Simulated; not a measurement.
# Charge state +1 of Li_i (void) in C (Fd-3m)

How does the lattice of C (Fd-3m) respond to Li_i (void) at charge +1, and which states lie at the filling edge? The model is a cell of 128 host atoms with 1 Li put in.

Method: plane-wave PAW DFT, PBEsol; relaxation and single points of a defect supercell at fixed charge in a uniform background.

### Step 1. Starting point

The cell holds 129 atoms: 128 C and 1 Li. Cell: a = 10.052 Å, b = 10.052 Å, c = 10.052 Å, α = 60.0°, β = 60.0°, γ = 60.0°. It derives from C (space group Fd-3m). Nearest the centre at fractional (0.188, 0.688, 0.688): Li129 at 0.00 Å, C61 at 1.54 Å, C55 at 1.54 Å, C31 at 1.54 Å, C63 at 1.54 Å, C54 at 1.78 Å, C56 at 1.78 Å, C62 at 1.78 Å. The cell carries charge +1.

The host's dielectric constants go in as inputs: 5.87 for the electrons alone, 5.87 with the ions, from a response run on this crystal (DFPT, PBEsol) at that run's own cell.

The cell's shortest repeat is 10.1 Å.

### Step 2. Relaxation, PBEsol

Each atom starts 0.05 Å or so off its site in a random direction: a symmetric start keeps its symmetry, and would miss off-centre moves and Jahn–Teller distortions. Forces are taken at one point at (¼, ¼, ¼). The cell holds 1 electron fewer than the neutral one, with a uniform background that keeps it neutral on the whole.

The input, qp1.relax/input.yaml:

```yaml
crystal:
  lattice:
    - [0.0, 1.77688093, 1.77688093]
    - [1.77688093, 0.0, 1.77688093]
    - [1.77688093, 1.77688093, 0.0]
  atoms:
    - { symbol: C, position: [0.0, 0.0, 0.0] }
    - { symbol: C, position: [0.25, 0.25, 0.25] }
  supercell: [4, 4, 4]
  defects:
    - { interstitial: { symbol: Li, position: [0.1875, 0.6875, 0.6875] } }
total_charge: 1
basis:
  ecutwfc: 420
  xc_grid: 2
hamiltonian:
  xc: pbesol
  pseudopotentials: { kind: paw, paw: { folder: soft_1 }, xc_functional: pbe }
kpoints:
  mp_grid: { grid: [1, 1, 1], shift: [0.25, 0.25, 0.25] }
scf:
  occupations: { method: fixed }
  max_iter: 60
output:
  forces: true
  charged_corrections: { epsilon: 5.87, static_epsilon: 5.87 }
relax:
  f_tol: 0.02
  max_steps: 80
  random_displacement: { amplitude: 0.05, seed: 927 }
checkpoint:
  write: "../qp1.relax.run"
  compress: false
  write_wavefunctions: true
  write_every: 100000
```

Run with:

```
$ dft run input.yaml --threads 4 --pin off --max-ram 7536MiB --backend cpu --events-out ev --progress --plain --runs-dir out
```

Numbers of over 12 decimals in the logs are rounded to 6 here.

Log:

```text
[... repeated set-up lines and file paths are left out, and long positions are rounded to six places ...]
Engine: dft, aarch64-unknown-linux-gnu
Pseudopotentials: kind: paw
Pseudopotential: C, paw, valence charge 4, recommended cutoff 420 eV (normal), soft_1/C.paw
Pseudopotential: Li, paw, valence charge 3, recommended cutoff 420 eV (normal), soft_1/Li.paw
Functional definition: PBEsol
  exchange = pbesol_x
  correlation = pbesol_c
Crystal: 129 atoms, lattice volume = 718.100 Å³
Basis set: ecut = 420 eV, 14163 PW (Γ), exchange–correlation on 144×144×144 points (8 copies of the dense FFT grid, shifted against one another)
Bands: 386, of which v1, the nominal top of the filled ones, is band 257 counted from 1 (256 counted from 0)
Symmetry: 1 space group operations
k-points: 1
Non-local potential: C, projectors of the file, l = 0: 2, l = 1: 2, l = 2: 1
Non-local potential: Li, projectors of the file, l = 0: 3, l = 1: 2, l = 2: 1
PAW form: soft (Blöchl's): semilocal exchange-correlation on the pseudo side does not see the compensation charge
PAW frozen core: C, regenerated for the run's functional, and the local potential with it (the file was generated under x = pbe(κ = 0.804, μ = 0.219515), c = pbe(β = 0.066725))
PAW one-centre angular grid: C, 110 points (default); XC on 64 Gauss nodes
PAW one-centre angular grid: Li, 110 points (default); XC on 64 Gauss nodes
Initial density: superposition of atomic densities (chi_scale 0.1, normalization cell, long waves kept (reshape's long-wave potential 0.15 eV rms))
Initial wavefunctions: pseudopotential atomic-orbital guess
Functional: x = pbesol(κ = 0.804, μ = 0.123457), c = pbesol(β = 0.046)
SCF iter   1: F=—  HF=-31814.985100 eV  |F-HF|=—  |Δ(HF+E_count)|=         —  Δρ=1.42e-1  dr2=1.10e2  ethr=3.10e-3  ⟨swp⟩=4.0  Hψ=1309  notcnv=0  defer=120
preconditioner: auto → Resta (q_TF=auto, 2.580 Å⁻¹)  ε∞=4.3  [insulator: Δε(μ)=4.261 eV  Ē_g=17.230 eV  n_scr=180 (ndim 8)  ℏωp=31.4 eV  f_vac=0.000  ε∞_Penn≈4.3]
SCF iter   2: F=—  HF=-31785.229794 eV  |F-HF|=—  |Δ(HF+E_count)|=    2.98e1  Δρ=7.70e-2  dr2=3.19e1  ethr=3.10e-3  ⟨swp⟩=3.0  Hψ=662  notcnv=0  defer=125
SCF iter   3: F=—  HF=-31773.019468 eV  |F-HF|=—  |Δ(HF+E_count)|=    1.22e1  Δρ=7.40e-3  dr2=2.44e-1  ethr=3.10e-3  ⟨swp⟩=3.0  Hψ=535  notcnv=0  defer=124
SCF iter   4: F=—  HF=-31773.098199 eV  |F-HF|=—  |Δ(HF+E_count)|=   7.87e-2  Δρ=2.57e-3  dr2=2.35e-2  ethr=4.75e-5  ⟨swp⟩=2.0  Hψ=482  notcnv=0  defer=127
SCF iter   5: F=—  HF=-31773.112967 eV  |F-HF|=—  |Δ(HF+E_count)|=   1.48e-2  Δρ=3.89e-4  dr2=7.33e-4  ethr=4.58e-6  ⟨swp⟩=2.0  Hψ=524  notcnv=0  defer=127
SCF iter   6: F=—  HF=-31773.112685 eV  |F-HF|=—  |Δ(HF+E_count)|=   2.82e-4  Δρ=9.00e-5  dr2=3.78e-5  ethr=1.43e-7  ⟨swp⟩=2.0  Hψ=643  notcnv=0  defer=127
SCF iter   7: F=-31773.112701 eV  HF=-31773.112701 eV  |F-HF|=1.27e-7  |Δ(HF+E_count)|=   1.52e-5  Δρ=1.96e-5  dr2=1.57e-6  ethr=1.95e-9  ⟨swp⟩=4.0  Hψ=948  notcnv=0
SCF 1 converged in 7 iterations: F = -31773.112701 eV  dr2 = 1.57e-6
  greatest PAW one-centre occupation: 1.004 electrons in one spin orbital (limit 2), on the Li atom at site 128 (counted from 0), in its partial waves of l = 0
relax step   1: F+E_penalty+E_count = -31773.11270054 eV  Δ(F+E_penalty+E_count) = +0.000e0 eV  max|allowed force component| = 4.903e0 eV/Å  Δτ_max = 0.0000 Å  (7 SCF iters, dr2 threshold 1.00e-5 eV, accepted)
[... the SCF cycles and remarks between the steps are left out from here to the last step ...]
relax step   2: F+E_penalty+E_count = -31780.08426579 eV  Δ(F+E_penalty+E_count) = -6.972e0 eV  max|allowed force component| = 2.212e0 eV/Å  Δτ_max = 0.0650 Å  (5 SCF iters, dr2 threshold 1.00e-4 eV, accepted)
relax step   3: F+E_penalty+E_count = -31781.86982726 eV  Δ(F+E_penalty+E_count) = -1.786e0 eV  max|allowed force component| = 1.410e-1 eV/Å  Δτ_max = 0.0688 Å  (5 SCF iters, dr2 threshold 1.00e-4 eV, accepted)
relax step   4: F+E_penalty+E_count = -31781.86679374 eV  Δ(F+E_penalty+E_count) = +3.034e-3 eV  max|allowed force component| = 1.378e-1 eV/Å  Δτ_max = 0.0067 Å  (4 SCF iters, dr2 threshold 1.24e-6 eV, rejected (line search))
relax step   5: F+E_penalty+E_count = -31781.87206219 eV  Δ(F+E_penalty+E_count) = -2.235e-3 eV  max|allowed force component| = 2.759e-2 eV/Å  Δτ_max = 0.0030 Å  (5 SCF iters, accepted)
relax step   6: F+E_penalty+E_count = -31781.87210166 eV  Δ(F+E_penalty+E_count) = -3.947e-5 eV  max|allowed force component| = 2.050e-2 eV/Å  Δτ_max = 0.0004 Å  (4 SCF iters, accepted)
SCF iter   1: F=—  HF=-31781.872815 eV  |F-HF|=—  |Δ(HF+E_count)|=         —  Δρ=4.58e-5  dr2=1.45e-5  ethr=3.16e-8  ⟨swp⟩=4.0  Hψ=727  notcnv=0  defer=120
SCF iter   2: F=—  HF=-31781.872104 eV  |F-HF|=—  |Δ(HF+E_count)|=   7.11e-4  Δρ=2.22e-5  dr2=2.76e-6  ethr=2.82e-9  ⟨swp⟩=2.0  Hψ=613  notcnv=0  defer=120
SCF iter   3: F=-31781.872103 eV  HF=-31781.872103 eV  |F-HF|=3.42e-8  |Δ(HF+E_count)|=   7.63e-7  Δρ=3.76e-6  dr2=7.78e-8  ethr=1.95e-11  ⟨swp⟩=3.0  Hψ=1219  notcnv=0
SCF 7 converged in 3 iterations: F = -31781.872103 eV  dr2 = 7.78e-8
relax step   7: F+E_penalty+E_count = -31781.87210339 eV  Δ(F+E_penalty+E_count) = -1.728e-6 eV  max|allowed force component| = 9.685e-3 eV/Å  Δτ_max = 0.0012 Å  (3 SCF iters, accepted)
NSCF: frozen V_eff on 1 k-points
the band table was solved once a step of the walk had ended and its energy, with any forces and stress, was formed, with the checks that follow a solve (1875 applications of the Hamiltonian). They found nothing against the state; [...]
SCF converged after 3 iterations
Free energy (F): -31781.872103 eV
Harris-Foulkes:  -31781.872103 eV  (|F-HF|=3.42e-8)
Internal energy: -31781.872103 eV  (E = F + TS)
E sigma→0 (E₀):  -31781.872103 eV
Fermi energy:    13.400775 eV
--- Per-component energies (eV) ---
  E_band       = 2249.137586
  E_kinetic    = 11550.584416
  E_local      = -7040.369366  (includes V_loc(G=0)·N_el)
  E_nonlocal   = 2921.205587
  E_hartree    = 1684.967172
  E_xc         = -6079.179527
  E_vxc        = -7531.922338  (∫ρ·V_xc dr)
  E_paw        = -12323.719813  (= ΣΔE_a)
  E_vpaw       = -1020.297814  (= ΣTr[D̂ρ^β])
  E_aug_tail   = 0.002846  (compensation charges beyond the density's cutoff)
  E_ewald      = -22498.064280
  E_core_change = 2.700862  (= ΣΔE_core)
  E_smearing   = -0.000000  (= −TS)
  E_closure    = -0.000000  (closes the sum)
  E_deformation_potential = 22.036126  (in the stress; not in F)
  Σ components = -31781.872103   (vs F -31781.872103, Δ=0.00e0)
--- Forces (eV/Å), atoms counted from 1 ---
  atom   1  C     -0.00002386    -0.00195011    -0.00235017
  atom   2  C      0.00035140     0.00207077     0.00219799
  [... 27 atoms left out ...]
  atom  30  C      0.00387787     0.00287170     0.00305449
  atom  31  C      0.00413596    -0.00872758    -0.00888405
  atom  32  C      0.00054213     0.00108544    -0.00175896
  [... 21 atoms left out ...]
  atom  54  C      0.00013322     0.00808647     0.00968631
  atom  55  C      0.00261310    -0.00740031    -0.00065723
  atom  56  C     -0.00325661     0.00297934     0.00456644
  [... 4 atoms left out ...]
  atom  61  C     -0.00189729    -0.00498477    -0.00258501
  atom  62  C     -0.00580645     0.00517316     0.00314263
  atom  63  C     -0.00369323    -0.00707524    -0.00718423
  [... 65 atoms left out ...]
  atom 129  Li    -0.00207944     0.00357473    -0.00052445
  max |Σ_I F_I| component: 1.16e-4 eV/Å
--- Charged-cell corrections in eV (Makov–Payne, q = +1.000 e, ε = 5.870) ---
  F (periodic)     = -31781.872103  (uncorrected; the corrections below are reported, never added to it)
  E_corr1          = +0.395605  (monopole, q²α_M/2εL)
  F Makov-Payne    = -31781.476498  (F + E_corr1; no measured alignment; for a localised charge, not one spread in a band: unchecked)
  no potential alignment in this run, which stands beside a crystal: run the host's input off dft write-host-input, and read the two finished runs by dft place-levels (neither reads a slab, a wire or a sheet, whose cell leaves a vacuum)
--- Band table (eV) ---
  k-point 0: bands = ["-32.8894", "-7.9569", "-7.0971", "-6.5652", [... 378 left out ...] "24.4885", "24.5538", "24.5541", "24.5968"]
--- Relaxed structure (7 steps of the walk, 6 accepted, 0 SCFs on fresh bases) ---
  F+E_penalty+E_count = -31781.87210339 eV   max|allowed force component| = 9.685e-3 eV/Å
  atoms:
    - { symbol: C, position: [-0.000455, -0.000108, 0.000236] }
    - { symbol: C, position: [0.062207, 0.062283, 0.062629] }
    [... 27 atoms left out ...]
    - { symbol: C, position: [0.058742, 0.815687, 0.559017] }
    - { symbol: C, position: [-0.010053, 0.752905, 0.753248] }
    - { symbol: C, position: [0.058890, 0.815779, 0.816112] }
    [... 21 atoms left out ...]
    - { symbol: C, position: [0.315721, 0.558674, 0.559034] }
    - { symbol: C, position: [0.252979, 0.489839, 0.753266] }
    - { symbol: C, position: [0.315813, 0.558822, 0.816131] }
    [... 4 atoms left out ...]
    - { symbol: C, position: [0.252970, 0.752915, 0.490206] }
    - { symbol: C, position: [0.315806, 0.815792, 0.559176] }
    - { symbol: C, position: [0.253177, 0.753121, 0.753464] }
    [... 65 atoms left out ...]
    - { symbol: Li, position: [0.187306, 0.687243, 0.687584] }
```

Wall time 76 s (4 threads of Arm Neoverse V2, shared host); peak memory 1.9 GiB.

Relaxation path:

| step | energy less that of the first step (eV) | largest force component (eV/Å) |
| --- | --- | --- |
| 1 | 0.0000 | 4.9033 |
| 2 | -6.9716 | 2.2118 |
| 3 | -8.7571 | 0.1410 |
| 4 | -8.7541 | 0.1378 |
| 5 | -8.7594 | 0.0276 |
| 6 | -8.7594 | 0.0205 |
| 7 | -8.7594 | 0.0097 |

Relaxation step 4 was tried and not accepted.

The atoms that moved most (Å, from the sites as typed, ahead of the random displacement, the mean shift of all atoms taken out):

| atom | dx | dy | dz | length |
| --- | --- | --- | --- | --- |
| C63 | 0.048 | 0.048 | 0.048 | 0.084 |
| C55 | -0.047 | 0.046 | -0.047 | 0.081 |
| C61 | -0.047 | -0.047 | 0.046 | 0.081 |
| C31 | 0.045 | -0.047 | -0.047 | 0.081 |
| C32 | 0.051 | 0.001 | 0.001 | 0.051 |
| C62 | 0.001 | 0.001 | 0.051 | 0.051 |
| C56 | 0.001 | 0.051 | 0.001 | 0.051 |
| C30 | 0.000 | -0.050 | 0.000 | 0.050 |

The largest force component ends at 0.0097 eV/Å, within the tolerance of 0.02 eV/Å. The energy fell by 8.76 eV, counted from the randomly displaced start.

Neighbours of Li129 at the end:

| atom | distance (Å) |
| --- | --- |
| C31 | 1.620 |
| C61 | 1.620 |
| C55 | 1.620 |
| C63 | 1.622 |
| C62 | 1.827 |
| C56 | 1.827 |
| C32 | 1.827 |
| C54 | 1.827 |
| C30 | 1.828 |
| C24 | 1.828 |

(Continued in part 2 of 2.)

[Logs are printed without paths, hosts, clocks, repeated set-up lines and the standing remarks that a program may print on its own settings, such as how far it seeks lower states.]

[Hosts, paths, dates, database ids (printed as entryN), source tags and the programs' standing remarks are cut or masked in the printed files.]

[A defect's name tells the site on which it was built; relaxed atoms can leave that site.]

[For some hosts the program warned that the k-mesh of the response run may be too coarse for force constants and the static dielectric constant; such warnings are not shown here.]
